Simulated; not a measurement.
# Magnetic state of EuCl2 from several starts

Wanted: the moments of EuCl2 and the energy of each order that was tried.

Main program and level: unnamed code; LDA with U = 6 eV on Eu f; plane-wave spin-polarised DFT, collinear, default PAW files, self-consistent single point.

Most raw output is cut from this account.

**1. The structure**

The structure is tetragonal, space group P4_2/mnm (No. 136). Conventional cell: a = 6.671 Å, b = 6.671 Å, c = 4.413 Å, α = 90.00°, β = 90.00°, γ = 90.00°. Nearest to Eu lie 6 Cl at 2.86 to 2.88 Å. Cl has 3 Eu at 2.86 to 2.88 Å nearest. Farther neighbours and most contacts between anions are not listed.

**2. Run 1 (ferro ++)**

The first start has every moment pointing the same way.

input.yaml reads:

```yaml
crystal:
  lattice:
    - [6.67126267, 0.0, 0.0]
    - [0.0, 6.67126267, 0.0]
    - [0.0, 0.0, 4.41279314]
  atoms:
    - { symbol: Eu, position: [0.0, 0.0, 0.0], spin: 7.0 }
    - { symbol: Eu, position: [0.5, 0.5, 0.5], spin: 7.0 }
    - { symbol: Cl, position: [0.30352639, 0.30352639, 0.0] }
    - { symbol: Cl, position: [0.69647361, 0.69647361, 0.0] }
    - { symbol: Cl, position: [0.80352639, 0.19647361, 0.5] }
    - { symbol: Cl, position: [0.19647361, 0.80352639, 0.5] }
magnetization:
  spin_polarized: true
kpoints:
  mp_grid: { grid: [6, 6, 8] }
hamiltonian:
  xc: lda
  hubbard:
    sites: [{ species: Eu, l: f, u_eff: 6.0 }]
    projectors: ortho-atomic
scf:
  occupations: { method: fermi_dirac, width: 0.02 }
  lower_state_search: "off"
checkpoint:
  write: ground.run
  compress: false
  write_wavefunctions: false
  write_every: 100000
```

Command:

```console
$ dft run input.yaml --threads 4 --pin off --max-ram 8192MiB --backend cpu --events-out ev --progress --plain --runs-dir out
```

The job ended after 25 s (4 threads of Arm Neoverse V1, shared host; peak memory 1.1 GiB; 88 s of CPU time).

Site moment by atom:

```
atom  site moment (μB)
 Eu1              6.86
 Eu2              6.86
 Cl3             -0.02
 Cl4             -0.02
 Cl5             -0.02
 Cl6             -0.02
```

The run ends ferromagnetic, with moments up to 6.86 μB.

**3. Order 2, typed as antiferro q=(0,0,1/2) +−+−**

Wavevectors q are in fractions of the reciprocal vectors of the first cell as typed.

Now an order with opposed moments, at the same cutoff and smearing.

The cell is doubled to 12 atoms to hold this order.

input.yaml, the sections that differ from step 2:

```yaml
crystal:
  lattice:
    - [6.67126267, 0.0, 0.0]
    - [0.0, 6.67126267, 0.0]
    - [0.0, 0.0, 8.82558628]
  atoms:
    - { symbol: Eu, position: [0.0, 0.0, 0.0], spin: 7.0 }
    - { symbol: Eu, position: [0.0, 0.0, 0.5], spin: -7.0 }
    - { symbol: Eu, position: [0.5, 0.5, 0.25], spin: 7.0 }
    - { symbol: Eu, position: [0.5, 0.5, 0.75], spin: -7.0 }
    - { symbol: Cl, position: [0.30352639, 0.30352639, 0.0] }
    - { symbol: Cl, position: [0.30352639, 0.30352639, 0.5] }
    - { symbol: Cl, position: [0.69647361, 0.69647361, 0.0] }
    - { symbol: Cl, position: [0.69647361, 0.69647361, 0.5] }
    - { symbol: Cl, position: [0.80352639, 0.19647361, 0.25] }
    - { symbol: Cl, position: [0.80352639, 0.19647361, 0.75] }
    - { symbol: Cl, position: [0.19647361, 0.80352639, 0.25] }
    - { symbol: Cl, position: [0.19647361, 0.80352639, 0.75] }
kpoints:
  mp_grid: { grid: [6, 6, 4] }
# magnetization, hamiltonian, scf, checkpoint: as in step 2
```

The job ended after 53 s (4 threads; peak memory 2.1 GiB).

Site moment by atom:

```
atom  site moment (μB)
 Eu1              6.86
 Eu2             -6.86
 Eu3              6.86
 Eu4             -6.86
 Cl5             -0.01
 Cl6              0.01
 Cl7             -0.01
 Cl8              0.01
 Cl9             -0.01
Cl10              0.01
Cl11             -0.01
Cl12              0.01
```

The run ends antiferromagnetic, with moments up to 6.86 μB, 0.144 meV an atom above the first run in free energy.

**4. Order 3, typed as antiferro +−**

The density is converged from the given moments; the state reached depends on that start.

input.yaml, the sections that differ from step 3:

```yaml
crystal:
  lattice:
    - [6.67126267, 0.0, 0.0]
    - [0.0, 6.67126267, 0.0]
    - [0.0, 0.0, 4.41279314]
  atoms:
    - { symbol: Eu, position: [0.0, 0.0, 0.0], spin: 7.0 }
    - { symbol: Eu, position: [0.5, 0.5, 0.5], spin: -7.0 }
    - { symbol: Cl, position: [0.30352639, 0.30352639, 0.0] }
    - { symbol: Cl, position: [0.69647361, 0.69647361, 0.0] }
    - { symbol: Cl, position: [0.80352639, 0.19647361, 0.5] }
    - { symbol: Cl, position: [0.19647361, 0.80352639, 0.5] }
kpoints:
  mp_grid: { grid: [6, 6, 8] }
# magnetization, hamiltonian, scf, checkpoint: as in step 3
```

Wall time 39 s (4 threads); peak memory 1.3 GiB; 2.5 min of CPU time.

Site moment by atom:

```
atom  site moment (μB)
 Eu1              6.87
 Eu2             -6.87
 Cl3              0.01
 Cl4              0.01
 Cl5             -0.01
 Cl6             -0.01
```

The run ends antiferromagnetic, with moments up to 6.87 μB, 0.228 meV an atom above the first run in free energy.

**5. Order 4, typed as antiferro q=(0,1/2,0) +−+−**

A self-consistent run from these starting moments shows which magnetic state they lead to.

The cell is doubled to 12 atoms to hold this order.

input.yaml, the sections that differ from step 4:

```yaml
crystal:
  lattice:
    - [6.67126267, 0.0, 0.0]
    - [0.0, 13.34252534, 0.0]
    - [0.0, 0.0, 4.41279314]
  atoms:
    - { symbol: Eu, position: [0.0, 0.0, 0.0], spin: 7.0 }
    - { symbol: Eu, position: [0.0, 0.5, 0.0], spin: -7.0 }
    - { symbol: Eu, position: [0.5, 0.25, 0.5], spin: 7.0 }
    - { symbol: Eu, position: [0.5, 0.75, 0.5], spin: -7.0 }
    - { symbol: Cl, position: [0.30352639, 0.151763195, 0.0] }
    - { symbol: Cl, position: [0.30352639, 0.651763195, 0.0] }
    - { symbol: Cl, position: [0.69647361, 0.348236805, 0.0] }
    - { symbol: Cl, position: [0.69647361, 0.848236805, 0.0] }
    - { symbol: Cl, position: [0.80352639, 0.098236805, 0.5] }
    - { symbol: Cl, position: [0.80352639, 0.598236805, 0.5] }
    - { symbol: Cl, position: [0.19647361, 0.401763195, 0.5] }
    - { symbol: Cl, position: [0.19647361, 0.901763195, 0.5] }
kpoints:
  mp_grid: { grid: [6, 3, 8] }
# magnetization, hamiltonian, scf, checkpoint: as in step 4
```

Wall time 74 s (4 threads); peak memory 2.5 GiB; 4.9 min of CPU time.

The run ends antiferromagnetic, with moments up to 6.87 μB, 0.119 meV an atom above the first run in free energy.

**6. Energies of the orders**

Lowest of the starts tried; no proof of the ground state. Ranking, by row:

```
               typed order        final state  order kept  energy over the lowest (meV an atom)  energy (meV a magnetic atom)  largest moment (μB)  net moment (μB a cell)  atoms
                  ferro ++      ferromagnetic         yes                                     0                             0                6.865                      14      6
antiferro q=(0,1/2,0) +-+-  antiferromagnetic         yes                                 0.119                         0.356                6.865                       0     12
antiferro q=(0,0,1/2) +-+-  antiferromagnetic         yes                                 0.144                         0.433                6.865                       0     12
              antiferro +-  antiferromagnetic         yes                                 0.228                         0.684                6.865                       0      6
```

**7. Check by the couplings**

Couplings from a run on the lowest state (constrained moments), the nearest shells, then any above a tenth of the largest J:

```
 pair  distance (Å)  mean J (meV)  range within the shell (meV)
Eu–Eu          4.41        0.0415                             0
Eu–Eu          5.21        0.0529                             0
Eu–Eu          6.67       -6.0e-5                             0
Eu–Eu          8.00        3.2e-4                             0
Eu–Eu          8.13        6.2e-4                             0
Eu–Eu          8.83        8.4e-4                             0
Eu–Eu          9.43       0.00146                             0
Eu–Eu         10.42        2.4e-4                             0
```

With E = −Σ J e·e over ordered pairs, summed pair by pair out to 11.06 Å, the orders cost (meV a magnetic atom):

```
               typed order  self-consistent  from the couplings
                  ferro ++              0.0                 0.0
antiferro q=(0,1/2,0) +-+-              0.4                 0.4
antiferro q=(0,0,1/2) +-+-              0.4                 0.6
              antiferro +-              0.7                 0.9
```

**8. What came out**

```yaml
lowest_state_found: ferromagnetic (typed ferro ++)
largest_site_moment_in_that_state: 6.86 μB
net_moment_a_cell_in_that_state: 14 μB
next_state: antiferromagnetic, 0.356 meV a magnetic atom higher
```

**Reading.** Of the runs that finished, the ferromagnetic state from the start «ferro ++» lies lowest, with moments up to 6.86 μB, 0.36 meV a magnetic atom below the next, an antiferromagnetic state. The two lowest states lie so close that the mesh, the functional or spin–orbit coupling could swap them. The moments on Eu change by no more than 1 % between the orders, so they keep their size. The couplings rank the orders as the self-consistent runs do; the largest miss is 0.172 meV, on an order at 0.684 meV.

**Limits.** Only 4 distinct end states were reached, which is no proof of the ground state: further patterns and wavevectors are not in the ranking. The cell is a computed entry of a database, at its computed volume; whether it is the phase that this substance takes at low temperature was not checked, so the results belong to this structure alone. The program's own search for lower states was off in the run that this rests on. The 4f shell is half filled, so it carries no orbital moment to first order.

[Logs and program files are shortened in this print: banners, set-up blocks, solver, clock and traceback lines can be left out without a mark of their own.]

[Logs are printed without paths, hosts, clocks, repeated set-up lines and the standing remarks that a program may print on its own settings, such as how far it seeks lower states.]

[Hosts, paths, dates, database ids (printed as entryN), source tags and the programs' standing remarks are cut or masked in the printed files.]

[Where a cell is said to come from a database of computed structures, the database is the Materials Project.]
